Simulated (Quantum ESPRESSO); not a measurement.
# Bands by layer and vacuum level of bilayer MgCl2, part 6 of 6

How far below the vacuum do the levels of bilayer MgCl2 lie, and where along the normal do they sit?

Quantum ESPRESSO 7.5; DFT, PBEsol, plane waves, ultrasoft GBRV pseudopotentials, scalar-relativistic.

So far. Step 2 (The crystal that the slab is cut from): At this level the gap is 4.77 eV on the k-mesh of the self-consistent run, which can miss the band edges.

### Step 7. Bands by layer (continued)

Peaks of A(k,E) at the labelled points: for each region the eleven nearest the zero at most, each over 6 % of that point's highest, and the highest may be left out; weight and spread sum the levels within three half widths or 0.3 eV, so near peaks share levels. Peaks of the spectral function, the first 40 of 50 rows:

```
point  weight on  E (eV)  A (1/eV)  weight near the peak  rms spread of levels (eV)
    M      total   -3.09     2.194                     2                      0.177
    M      total   -2.79     2.297                     2                      0.177
    M      total   -1.55     4.722                     6                      0.326
    M      total   -1.07     6.846                     8                      0.315
    M      total   -0.21     2.469                     2                      0.216
    M      total    6.71     3.195                     2                          0
    M        top   -2.77     0.743                 0.568                      0.171
    M        top   -1.95     0.885                 0.778                      0.202
    M        top   -1.55     1.177                 1.587                      0.346
    M        top   -0.91     2.265                 2.076                      0.191
    M        top    6.71     1.044                 0.654                          0
    M     middle   -3.11     1.105                 0.864                      0.167
    M     middle   -1.55     2.369                 2.827                      0.299
    M     middle   -1.09      2.69                 3.006                      0.307
    M     middle   -0.19     1.195                 0.848                      0.198
    M     middle    6.71     1.106                 0.692                          0
    Γ      total   -1.37     6.581                     6                      0.241
    Γ      total   -0.11     6.694                     5                      0.124
    Γ      total    5.05     1.777                     1                          0
    Γ      total    5.79     1.945                     1                          0
    Γ      total    6.51     2.777                     2                      0.093
    Γ        top   -1.31     2.024                 1.905                      0.259
    Γ        top   -0.11     1.909                 1.426                      0.126
    Γ        top    5.05     0.559                 0.309                          0
    Γ        top    5.79     0.797                 0.442                          0
    Γ        top    6.57     0.738                  0.51                       0.09
    Γ     middle   -1.43     2.937                 2.646                      0.291
    Γ     middle   -0.11     2.876                 2.149                      0.121
    Γ     middle    5.05     0.657                 0.382                          0
    Γ     middle    5.83      0.35                 0.114                          0
    Γ     middle    6.47     1.342                 0.977                       0.09
    X      total   -2.97      2.24                     2                      0.165
    X      total   -2.69     2.346                     2                      0.165
    X      total   -1.99     2.351                     2                      0.263
    X      total   -1.17     4.917                     6                      0.304
    X      total   -0.67     4.697                     6                      0.368
    X      total   -0.07     5.003                     5                      0.287
    X      total    6.59     1.794                     2                      0.273
    X        top   -2.67     1.281                 0.936                      0.144
    X        top   -1.99     0.534                 0.502                      0.254
```

States with weight above 0.08 nearest the zero at M of the zone, within the window kept, -3.1 to 7.2 eV (levels that the program groups as degenerate share a row):

```
E (eV)  weight, total  weight, top  weight, middle
 -3.12           1.00         0.21            0.57
 -2.77           1.00         0.35            0.29
 -1.98           1.00         0.36            0.28
 -1.58           1.00         0.23            0.54
 -1.57           1.00         0.19            0.62
 -1.19           1.00         0.37            0.25
 -1.08           2.00         0.43            1.13
 -0.87           2.00         0.90            0.21
 -0.61           1.00         0.37            0.26
 -0.18           1.00         0.20            0.59
```

States with weight above 0.08 nearest the zero at Γ of the zone, within the window kept, -3.1 to 7.2 eV (levels that the program groups as degenerate share a row):

```
E (eV)  weight, total  weight, top  weight, middle
 -2.02           1.00         0.27            0.46
 -1.72           1.00         0.37            0.26
 -1.44           2.00         0.26            1.48
 -1.29           2.00         0.88            0.23
 -0.92           1.00         0.39            0.22
 -0.36           1.00         0.30            0.40
 -0.14           2.00         0.56            0.88
 -0.02           2.00         0.56            0.87
  5.04           1.00         0.31            0.38
  5.79           1.00         0.44            0.11
```

States with weight above 0.08 nearest the zero at X of the zone, within the window kept, -3.1 to 7.2 eV (levels that the program groups as degenerate share a row):

```
E (eV)  weight, total  weight, top  weight, middle
 -2.00           1.00         0.19            0.54
 -1.48           1.00         0.32            0.23
 -1.23           1.00         0.14            0.85
 -1.15           1.00         0.00            0.00
 -0.95           1.00         0.20            0.28
 -0.67           1.00         0.41            0.23
 -0.62           1.00         0.20            0.43
 -0.14           1.00         0.22            0.53
 -0.06           1.00         0.01            0.87
  0.00           1.00         0.99            0.01
```

### Step 8. What came out

| Quantity | Value |
| --- | --- |
| ionisation potential | 8.05 eV |
| electron affinity (Kohn–Sham) | 3.01 eV |

**Reading.** The valence top of bilayer MgCl2 lies 8.05 eV below the vacuum and the lowest empty level 3.01 eV. The gap on the path is nearly direct (the least direct gap, at Γ, is within 0.03 eV). The scalar-relativistic gap is 0.27 eV wider than in the crystal as given, the usual direction, since the bands that disperse along the stacking narrow in few sheets; relaxation of the sheet may add to it. At 21.2 eV the valence spectrum has its highest listed peaks within 10.8 eV at 0.2 eV (Cl 3p), 0.8 eV (Cl 3p), 1.4 eV (Cl 3p) and 2.7 eV (Cl 3p). At 1486.7 eV the valence spectrum has its highest listed peaks within 13 eV at 0.2 eV (Cl 3p), 1.4 eV (Cl 3p) and 12.7 eV (Cl 3s). The shell named is the one with most of the intensity, cross sections included, not always the one with most states there. In the main run, from 1486.7 eV towards hard X-rays the Cl 3s share grows by 32 points, as its cross section falls more slowly with photon energy than those of the shells it gains on. The structure comes from a computed Materials Project entry, not from a measurement. The in-plane lattice is the parent's, not this functional's own, and band edges are sensitive to such strain. The affinity uses the Kohn–Sham gap, which is too small, so the true affinity is lower and the true ionisation potential usually higher.

Measured cost of this study's runs, whether or not they are used above (MgCl2, cutoff 544.2 eV), on shared hosts:

| program | run | level | atoms | k-mesh | hardware | wall time |
| --- | --- | --- | --- | --- | --- | --- |
| Quantum ESPRESSO's pw.x | SCF | PBEsol | 3 | 6×6×4 | 4 MPI ranks of Arm Neoverse V2 | 5.1 s |
| Quantum ESPRESSO's pw.x | relaxation of atoms | PBEsol+D3(BJ) | 6 | 6×6×1 | 4 MPI ranks of Arm Neoverse V2 | 9.9 min |
| Quantum ESPRESSO's pw.x | SCF | PBEsol | 6 | 8×8×1 | 4 MPI ranks of Arm Neoverse V2 | 46 s |
| Quantum ESPRESSO's pp.x and average.x | post-processing | PBEsol | 6 | 8×8×1 | 1 thread of Arm Neoverse V2 | 2.2 s |
| Quantum ESPRESSO's projwfc.x | projections | PBEsol | 6 | 8×8×1 | 4 MPI ranks of Arm Neoverse V2 | 1.2 s |
| Quantum ESPRESSO's pw.x | bands at fixed density | PBEsol | 6 | – | 4 MPI ranks of Arm Neoverse V2 | 74 s |

Each time is that of one step. Some steps read the files of earlier runs, which need not all be listed here.

[Logs are printed without paths, hosts, clocks, repeated set-up lines and the standing remarks that a program may print on its own settings, such as how far it seeks lower states.]

[Hosts, paths, dates, database ids (printed as entryN), source tags and the programs' standing remarks are cut or masked in the printed files.]

[Maps of the electrostatic potential energy from the unnamed code leave out the sawtooth potential of an applied field or a dipole correction, so their vacuum need not be flat; work functions include it.]
